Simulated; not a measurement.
**RbIO3 (R3m): Te_O, q = 0**

How does the lattice of RbIO3 (R3m) respond to Te_O at charge 0, and which states lie at the filling edge? The model is a cell of 60 host atoms with 1 O taken out and 1 Te put in.

Calculated with an electronic-structure code; plane-wave PAW DFT, PBEsol and r2SCAN; relaxation and single points of a defect supercell.

This is a report of a sequence of runs, with most program output left out.

## Step 1: Starting point

The cell holds 60 atoms: 12 Rb, 12 I, 35 O and 1 Te. Cell: a = 10.058 Å, b = 10.058 Å, c = 12.619 Å, α = 71.7°, β = 71.7°, γ = 65.8°. It derives from RbIO3 (space group R3m). Nearest the centre at fractional (0.520, 0.372, 0.666): Te59 at 0.00 Å, I41 at 1.83 Å, I40 at 2.67 Å, O53 at 2.80 Å, O44 at 2.80 Å, Rb5 at 3.04 Å, Rb32 at 3.18 Å, Rb34 at 3.18 Å.

The host's dielectric constants go in as inputs: (4.11, 4.11, 3.51) for the electrons alone, (9.15, 9.15, 7.48) with the ions, from a response run on this crystal (DFPT, PBEsol) at that run's own cell.

The cell's shortest repeat is 10.1 Å.

## Step 2: Relaxation, PBEsol

Each atom starts 0.05 Å or so off its site in a random direction. Forces are taken at one point at (¼, ¼, ¼).

File q0.relax/input.yaml:

```yaml
crystal:
  lattice:
    - [-3.1548727, 5.46439986, 7.83265126]
    - [6.3097454, 5.0e-08, 7.8326513]
    - [6.3097454, 10.92879962, -7.0e-08]
  atoms:
    - { symbol: Rb, position: [0.2571769, 0.2571769, 0.37141155] }
    - { symbol: Rb, position: [0.2571769, 0.59051023, 0.03807822] }
    - { symbol: Rb, position: [0.2571769, 0.92384356, 0.20474488] }
    - { symbol: Rb, position: [0.7571769, 0.09051023, 0.28807822] }
    - { symbol: Rb, position: [0.7571769, 0.42384356, 0.45474488] }
    - { symbol: Rb, position: [0.7571769, 0.7571769, 0.12141155] }
    - { symbol: I, position: [0.00137521, 0.00137521, 0.49931239] }
    - { symbol: I, position: [0.00137521, 0.33470854, 0.16597906] }
    - { symbol: I, position: [0.00137521, 0.66804188, 0.33264573] }
    - { symbol: I, position: [0.50137521, 0.16804188, 0.08264573] }
    - { symbol: I, position: [0.50137521, 0.50137521, 0.24931239] }
    - { symbol: I, position: [0.50137521, 0.83470854, 0.41597906] }
    - { symbol: O, position: [0.29807874, 0.26011985, 0.11045035] }
    - { symbol: O, position: [0.29807874, 0.59345319, 0.27711702] }
    - { symbol: O, position: [0.29807874, 0.92678652, 0.44378368] }
    - { symbol: O, position: [0.79807874, 0.09345319, 0.02711702] }
    - { symbol: O, position: [0.79807874, 0.42678652, 0.19378368] }
    - { symbol: O, position: [0.79807874, 0.76011985, 0.36045035] }
    - { symbol: O, position: [0.01960958, 0.20525569, 0.3045491] }
    - { symbol: O, position: [0.01960958, 0.53858902, 0.47121577] }
    - { symbol: O, position: [0.01960958, 0.87192235, 0.13788244] }
    - { symbol: O, position: [0.51960958, 0.03858902, 0.22121577] }
    - { symbol: O, position: [0.51960958, 0.37192235, 0.38788244] }
    - { symbol: O, position: [0.51960958, 0.70525569, 0.0545491] }
    - { symbol: O, position: [0.01960958, 0.20525569, 0.08301827] }
    - { symbol: O, position: [0.01960958, 0.53858902, 0.24968493] }
    - { symbol: O, position: [0.01960958, 0.87192235, 0.4163516] }
    - { symbol: O, position: [0.51960958, 0.03858902, -0.00031507] }
    - { symbol: O, position: [0.51960958, 0.37192235, 0.1663516] }
    - { symbol: O, position: [0.51960958, 0.70525569, 0.33301827] }
    - { symbol: Rb, position: [0.2571769, 0.2571769, 0.87141155] }
    - { symbol: Rb, position: [0.2571769, 0.59051023, 0.53807822] }
    - { symbol: Rb, position: [0.2571769, 0.92384356, 0.70474488] }
    - { symbol: Rb, position: [0.7571769, 0.09051023, 0.78807822] }
    - { symbol: Rb, position: [0.7571769, 0.42384356, 0.95474488] }
    - { symbol: Rb, position: [0.7571769, 0.7571769, 0.62141155] }
    - { symbol: I, position: [0.00137521, 0.00137521, 0.99931239] }
    - { symbol: I, position: [0.00137521, 0.33470854, 0.66597906] }
    - { symbol: I, position: [0.00137521, 0.66804188, 0.83264573] }
    - { symbol: I, position: [0.50137521, 0.16804188, 0.58264573] }
    - { symbol: I, position: [0.50137521, 0.50137521, 0.74931239] }
    - { symbol: I, position: [0.50137521, 0.83470854, 0.91597906] }
    - { symbol: O, position: [0.29807874, 0.26011985, 0.61045035] }
    - { symbol: O, position: [0.29807874, 0.59345319, 0.77711702] }
    - { symbol: O, position: [0.29807874, 0.92678652, 0.94378368] }
    - { symbol: O, position: [0.79807874, 0.09345319, 0.52711702] }
    - { symbol: O, position: [0.79807874, 0.42678652, 0.69378368] }
    - { symbol: O, position: [0.79807874, 0.76011985, 0.86045035] }
    - { symbol: O, position: [0.01960958, 0.20525569, 0.8045491] }
    - { symbol: O, position: [0.01960958, 0.53858902, 0.97121577] }
    - { symbol: O, position: [0.01960958, 0.87192235, 0.63788244] }
    - { symbol: O, position: [0.51960958, 0.03858902, 0.72121577] }
    - { symbol: O, position: [0.51960958, 0.37192235, 0.88788244] }
    - { symbol: O, position: [0.51960958, 0.70525569, 0.5545491] }
    - { symbol: O, position: [0.01960958, 0.20525569, 0.58301827] }
    - { symbol: O, position: [0.01960958, 0.53858902, 0.74968493] }
    - { symbol: O, position: [0.01960958, 0.87192235, 0.9163516] }
    - { symbol: O, position: [0.51960958, 0.03858902, 0.49968493] }
    - { symbol: Te, position: [0.51960958, 0.37192235, 0.6663516] }
    - { symbol: O, position: [0.51960958, 0.70525569, 0.83301827] }
  host:
    repeats: [1, 1, 2]
    atoms:
      - { symbol: Rb, position: [0.2571769, 0.2571769, 0.7428231] }
      - { symbol: Rb, position: [0.2571769, 0.59051023, 0.07615644] }
      # ... 28 more atoms of the perfect host
basis:
  ecutwfc: 420
  xc_grid: 2
hamiltonian:
  xc: pbesol
kpoints:
  mp_grid: { grid: [1, 1, 1], shift: [0.25, 0.25, 0.25] }
scf:
  occupations: { method: fixed }
  max_iter: 80
output:
  forces: true
  charged_corrections:
    epsilon: [4.11, 4.11, 3.51]
    static_epsilon: [9.15, 9.15, 7.48]
    defect_position: [0.51961, 0.371922, 0.666352]
relax:
  f_tol: 0.02
  max_steps: 80
  random_displacement: { amplitude: 0.05, seed: 3314 }
checkpoint:
  write: "../q0.relax.run"
  compress: false
  write_wavefunctions: true
  write_every: 100000
```

Started as:

```
dft run input.yaml --threads 4 --pin off --max-ram 7536MiB --backend cpu --events-out ev --progress --plain --runs-dir out
```

The job ended after 1.9 min (4 threads of Intel Xeon 6975P-C (Granite Rapids), shared host; peak memory 2.4 GiB; 7.1 min of CPU time).

Step by step:

```
step  energy less that of the first step (eV)  largest force component (eV/Å)
   1                                   0.0000                         28.4120
   2                                  -7.7098                          4.9878
   3                                 -10.1771                          2.3779
   4                                 -11.1424                          0.6592
   5                                 -11.3098                          0.7560
   6                                 -11.4194                          0.3023
   7                                 -11.4727                          0.4142
   8                                 -11.4515                          0.9361
   9                                 -11.4968                          0.0979
  10                                 -11.4993                          0.1003
  11                                 -11.4946                          0.1947
  12                                 -11.5048                          0.0209
  13                                 -11.5049                          0.0337
  14                                 -11.5046                          0.0285
  15                                 -11.5052                          0.0144
```

Relaxation steps 8, 11, 14 were tried and not accepted.

The atoms that moved most (Å, from the sites as typed, ahead of the random displacement, the mean shift of all atoms taken out):

```
atom      dx      dy      dz  length
 O52  -0.415  -0.329  -0.488   0.720
 O43  -0.359  -0.304  -0.411   0.625
 O58  -0.331  -0.375  -0.061   0.504
 I40  -0.264  -0.230  -0.346   0.492
 I41   0.366   0.229   0.206   0.478
 O44   0.372   0.237   0.177   0.475
 O53   0.337   0.248   0.209   0.468
 O24   0.280   0.165   0.254   0.412
```

The largest force component ends at 0.0144 eV/Å, within the tolerance of 0.02 eV/Å. The energy fell by 11.51 eV, counted from the randomly displaced start.

Neighbours of Te59 at the end:

```
atom  distance (Å)
 I41         2.611
 I40         2.886
 Rb5         3.307
 O46         3.317
 O23         3.358
Rb34         3.401
 O53         3.430
Rb32         3.449
 O44         3.474
 O54         3.480
 O47         3.507
```

## Step 3: Single point

Defect states can disperse in a cell of this size, so the energy is taken again at a 2×2×2 shifted mesh, on the relaxed structure. This run also reports how far each state near the gap is spread.

The sampling is now a 2×2×2 shifted mesh.

File q0.point/input.yaml:

```yaml
crystal:
  checkpoint: "../q0.relax.run"
  host: checkpoint
basis:
  ecutwfc: 420
  xc_grid: 2
hamiltonian:
  xc: pbesol
kpoints:
  mp_grid: { grid: [2, 2, 2], shift: [0.5, 0.5, 0.5] }
scf:
  occupations: { method: fermi_dirac, width: 0.01 }
  max_iter: 80
output:
  forces: true
  eigenvalues: true
  charged_corrections:
    epsilon: [4.11, 4.11, 3.51]
    static_epsilon: [9.15, 9.15, 7.48]
    defect_position: [0.51961, 0.371922, 0.666352]
  eigenstates: { localisation: true }
  populations: true
  band_densities: [{ bands: [v1, v1] }, { bands: [c1, c1] }]
  write_density: true
  write_potential: true
  volumetric_format: npy
  elf: true
checkpoint:
  read: "../q0.relax.run"
  write: "../q0.point.run"
  compress: false
  write_wavefunctions: false
  write_every: 100000
```

Run time: 47 s. Hardware: 4 threads; peak memory 5.9 GiB; 3 min of CPU time.

Under PBEsol at a 2×2×2 shifted mesh the largest force component on this structure is 0.13 eV/Å, so it isn't at rest in these settings.

From eigenstates.tsv, first k-point; energies on the run's zero. The participation number counts the atoms that a state is spread over, of 60; bands count from 0.

```
spin  band  energy (eV)  occupation  participation  largest share on  share
both   263        5.428        2.00           36.6               O47   0.05
both   264        5.497        2.00           39.8               O30   0.06
both   265        5.676        2.00           40.0               O60   0.04
both   266        6.097        2.00           12.3              Te59   0.15
both   267        6.452        2.00            2.5              Te59   0.62
both   268        6.527        2.00            2.4              Te59   0.63
both   269        8.661        0.00           23.5               I40   0.10
both   270        8.977        0.00           25.8               I41   0.12
both   271        9.065        0.00           34.7               I11   0.06
both   272        9.217        0.00           29.7                I8   0.07
both   273        9.629        0.00           32.4               I41   0.08
```

Under PBEsol at the first k-point of a 2×2×2 shifted mesh, the highest filled state is spread over 2 of 60 atoms, and the lowest empty one, 2.13 eV above it, is spread over 23 of 60 atoms.

Löwdin populations of the atoms near the centre, and their excess over far atoms of the same element, which can also hold differences between inequivalent host sites (the log counts sites from 0):

```
atom  distance from the centre (Å)  electrons  excess
Te59                          0.31     16.411       -
 I41                          2.31     15.037   0.408
 I40                          3.16     14.679   0.050
 O44                          3.18      6.896  -0.011
 O53                          3.19      6.888  -0.019
 O54                          3.30      6.896  -0.011
 O47                          3.38      6.898  -0.009
Rb32                          3.40      8.242   0.015
```

Smooth density of the highest filled band in the bc plane at fractional x = 0.520, through the centre, with atoms of I and O and Te within 0.45 Å of it.

Values in Å⁻³, 13 rows by 16 columns, each cell a mean:
```
0.00 0.01 0.00 0.00 0.00 0.01 0.07 0.02 0.00 0.00 0.00 0.00 0.00 0.00 0.00 0.00
0.00 0.00 0.00 0.00 0.00 0.02 0.10 0.01 0.00 0.00 0.00 0.00 0.00 0.00 0.00 0.00
0.00 0.00 0.01 0.03 0.05 0.03 0.01 0.00 0.00 0.00 0.00 0.00 0.00 0.00 0.00 0.00
0.05 0.00 0.02 0.08 0.17 0.11 0.03 0.01 0.00 0.00 0.00 0.00 0.00 0.00 0.01 0.03
0.02 0.00 0.01 0.03 0.04 0.05 0.07 0.10 0.03 0.00 0.00 0.00 0.00 0.00 0.00 0.01
0.00 0.00 0.00 0.00 0.01 0.07 0.17 0.15 0.04 0.00 0.03 0.06 0.03 0.00 0.00 0.00
0.01 0.00 0.00 0.00 0.00 0.01 0.02 0.02 0.01 0.00 0.00 0.01 0.01 0.01 0.00 0.00
0.00 0.00 0.00 0.00 0.00 0.03 0.04 0.00 0.00 0.00 0.00 0.00 0.00 0.00 0.00 0.00
0.00 0.00 0.00 0.00 0.00 0.02 0.01 0.00 0.00 0.00 0.01 0.01 0.00 0.00 0.00 0.00
0.00 0.00 0.00 0.00 0.00 0.00 0.00 0.00 0.00 0.00 0.00 0.00 0.00 0.00 0.00 0.00
0.00 0.00 0.00 0.00 0.00 0.01 0.01 0.00 0.00 0.00 0.00 0.00 0.00 0.00 0.00 0.00
0.00 0.00 0.00 0.00 0.00 0.00 0.01 0.00 0.00 0.00 0.00 0.00 0.00 0.00 0.00 0.00
0.00 0.00 0.00 0.00 0.00 0.00 0.00 0.00 0.00 0.00 0.00 0.00 0.00 0.00 0.00 0.00
```
Columns run along b (10.1 Å), rows up along c (12.6 Å). Atoms in or near the plane, at fractional coordinates: I at (0.18, 0.08), I at (0.50, 0.25), I at (0.83, 0.42), O at (0.03, 0.21), O at (0.36, 0.39), O at (0.74, 0.07), O at (0.06, 0.98), O at (0.38, 0.16), O at (0.68, 0.35), I at (0.14, 0.57), I at (0.53, 0.77), I at (0.85, 0.93), O at (0.99, 0.70), O at (0.40, 0.91) and more.

Smooth density of the lowest empty band in the bc plane at fractional x = 0.520, through the centre, with atoms of I and O and Te within 0.45 Å of it.

Ten steps, logarithmic in the rise over the least value, from '_' (0.00 Å⁻³) to '@' (0.16 Å⁻³), each cell a mean:
```
--==**==..::====----::--::..____________::--::--======::
::..::::____::::----++****::________....::====--====++==
::..________....::--++####--::--::..--==----====----====
::....______..........::::::++****==::**##==::====----::
....______....::::::..--++==++**##**==::==--__..::::::..
::..________::--====----****++++++**++--..______......::
**==__..::::..::==++++====**##**======--::______..--====
**++..--==++==------==++==--++**++==--::....____..--++**
::....==********====--==++--::--==--::......______..::::
::==----++********==::::----..__....::::::::..__________
..==++------========::........______--++++++..__________
****==******==::::::....______________::--::__..::::..::
##@@##--++**++--::..____________________::::::--======++
**++++::::------::..::..______________..--------====++++
--::..____......::==++==..__....::--====--::----::----==
....____________..--==--..::------==++####::--++====--::
..____________________..::--====----::--==::..--====--::
......________________::::----::--::....______..::::::::
==++==..____..__..........::--::::::....__________....::
--++==..::--::::::--==++::::======--::....____________..
__......--====--::::--++--..::----::::..::::..__________
__..::------------..__....____......::::==++--__________
....::::----::----::..______________..==**++--__________
--====::--======--::....______________..::::..::----::..
```
Columns run along b (10.1 Å), rows up along c (12.6 Å). Atoms in or near the plane, at fractional coordinates: I at (0.18, 0.08), I at (0.50, 0.25), I at (0.83, 0.42), O at (0.03, 0.21), O at (0.36, 0.39), O at (0.74, 0.07), O at (0.06, 0.98), O at (0.38, 0.16), O at (0.68, 0.35), I at (0.14, 0.57), I at (0.53, 0.77), I at (0.85, 0.93), O at (0.99, 0.70), O at (0.40, 0.91) and more.

Valence density in the bc plane at fractional x = 0.520, through the centre, with atoms of I and O and Te within 0.45 Å of it. It is the smooth field of the valence electrons, not physical close to the nuclei.

Ten steps, logarithmic in the rise over the least value, from '0' (0 e/Å³) to '9' (14 e/Å³), each cell a mean:
```
5786322223443100001124676322
3454310125786410123444899732
1111100013677521136765688642
0000000001245443235776334331
0000000001124787533454211111
2100001122224799742111001233
6420012345433467642100001367
7532112479863333321100000357
5543322369984211112221000124
3478743235653210125665200001
3479963212222110025787410012
6556653210010000012565421124
8764322122210000001235653236
6763111246642000123336997424
2321000257874101256655898521
0000000135664321257864444321
1100000012345653235653212111
5431000011247997321221000124
8863100124545897421000000025
6764211146875444321000000014
3445543225775321112332100001
1247996322343210013677410000
3446997421010000013677631001
5765555321100000001345532113
```
Columns run along b (10.1 Å), rows up along c (12.6 Å). Atoms in or near the plane, at fractional coordinates: I at (0.18, 0.08), I at (0.50, 0.25), I at (0.83, 0.42), O at (0.03, 0.21), O at (0.36, 0.39), O at (0.74, 0.07), O at (0.06, 0.98), O at (0.38, 0.16), O at (0.68, 0.35), I at (0.14, 0.57), I at (0.53, 0.77), I at (0.85, 0.93), O at (0.99, 0.70), O at (0.40, 0.91) and more.

## Step 4: Levels and charges at this geometry, r2SCAN

r2SCAN on the same structure is run to see how far the result rests on the functional, though not on the errors that semilocal functionals share; the sampling changes too, to one point at (¼, ¼, ¼), so differences hold both changes. This run also reports how far each state near the gap is spread.

The sampling is now one point at (¼, ¼, ¼).

q0.r2scan/input.yaml, as its differences from q0.point/input.yaml of step 3:

```diff
@@ -4,8 +4,8 @@
 basis:
-  ecutwfc: 420
+  ecutwfc: 500
   xc_grid: 2
 hamiltonian:
-  xc: pbesol
+  xc: r2scan
 kpoints:
-  mp_grid: { grid: [2, 2, 2], shift: [0.5, 0.5, 0.5] }
+  mp_grid: { grid: [1, 1, 1], shift: [0.25, 0.25, 0.25] }
 scf:
@@ -26,6 +26,4 @@
   volumetric_format: npy
-  elf: true
 checkpoint:
-  read: "../q0.relax.run"
-  write: "../q0.point.run"
+  write: "../q0.r2scan.run"
   compress: false
```

Elapsed: 26 s, on 4 threads; peak memory 2.9 GiB; 97 s of CPU time.

Under r2SCAN at one point at (¼, ¼, ¼) the largest force component on this structure is 0.67 eV/Å, so it isn't at rest in these settings.

Under r2SCAN at one point at (¼, ¼, ¼), the highest filled state is spread over 2 of 60 atoms, and the lowest empty one, 2.46 eV above it, is spread over 20 of 60 atoms.

Smooth density of the highest filled band in the bc plane at fractional x = 0.520, through the centre, with atoms of I and O and Te within 0.45 Å of it.

Ten steps, logarithmic in the rise over the least value, from '0' (0.00 Å⁻³) to '9' (0.24 Å⁻³), each cell a mean:
```
0220000001464210000000000000
0110000002587410000000000000
0000000003796210002100000000
0001123321354201001111000000
0012345655421012000000000000
1002467888654201000000000101
6412468998752111000000001344
6621357877645543100000001355
1210244446778864101000000122
0000110147899975215533210000
0000001246899864215767421000
2100000124566653102324421001
2200000001122321000000110001
1210000014641000000000000000
0000000024663100122110001110
0000000024521000123441012210
0000000002331000010131000000
0000000000011000000000000000
2110000002310000000000000001
1110000002531000000000000000
0000000001441000000000000000
0000001000121000000000000000
0000000000000000000000000000
0110001001121000000000000000
```
Columns run along b (10.1 Å), rows up along c (12.6 Å). Atoms in or near the plane, at fractional coordinates: I at (0.18, 0.08), I at (0.50, 0.25), I at (0.83, 0.42), O at (0.03, 0.21), O at (0.36, 0.39), O at (0.74, 0.07), O at (0.06, 0.98), O at (0.38, 0.16), O at (0.68, 0.35), I at (0.14, 0.57), I at (0.53, 0.77), I at (0.85, 0.93), O at (0.99, 0.70), O at (0.40, 0.91) and more.

## Step 5: Summary of results

```yaml
charge: 0
total_moment: none, the run has no spin polarisation
energy_gained_in_the_first_finished_relaxation_of_this_state_as_set_up: 11.51 eV, from the randomly displaced start
largest_displacement_from_the_ideal_sites_pbesol: 0.72 Å
neighbours_of_te59_pbesol: I 2.61, I 2.89, Rb 3.31, O 3.32, O 3.36, Rb 3.40, O 3.43, Rb 3.45 Å
move_of_te59_off_its_site: 0.31 Å
highest_filled_state_at_the_first_k_point_pbesol_2x2x2_shifted_mesh: spread over 2 of 60 atoms
lowest_empty_state_at_the_first_k_point_pbesol_2x2x2_shifted_mesh: 2.13 eV above it, spread over 23 of 60 atoms
highest_filled_state_at_the_first_k_point_r2scan_one_point_at: spread over 2 of 60 atoms
lowest_empty_state_at_the_first_k_point_r2scan_one_point_at: 2.46 eV above it, spread over 20 of 60 atoms
```

At charge 0 the cell relaxes by 11.51 eV from its start (a figure that depends in part on that start) in its first finished relaxation; after the last one (PBEsol) atoms stand up to 0.72 Å from the ideal sites; at the first k-point (PBEsol, 2×2×2 shifted mesh) the highest filled state is spread over 2 of 60 atoms and the lowest empty one lies 2.13 eV above it. The energy fell by 11.505 eV from the randomly displaced start; against the sites as typed, O52 ends farthest off, by 0.72 Å, once the mean shift is taken out. Under PBEsol at a 2×2×2 shifted mesh the largest force component on this structure is 0.13 eV/Å, so it isn't at rest in these settings. Limits (PBEsol results): PBEsol makes the gap too small and tends to spread out bound carriers; spin–orbit coupling, which can matter with heavy atoms, is left out; force components of up to 0.13 eV/Å remain in a run at the final settings.

[Logs are printed without paths, hosts, clocks, repeated set-up lines and the standing remarks that a program may print on its own settings, such as how far it seeks lower states.]

[Hosts, paths, dates, database ids (printed as entryN), source tags and the programs' standing remarks are cut or masked in the printed files.]

[A defect's name tells the site on which it was built; relaxed atoms can leave that site.]

[For some hosts the program warned that the k-mesh of the response run may be too coarse for force constants and the static dielectric constant; such warnings are not shown here.]
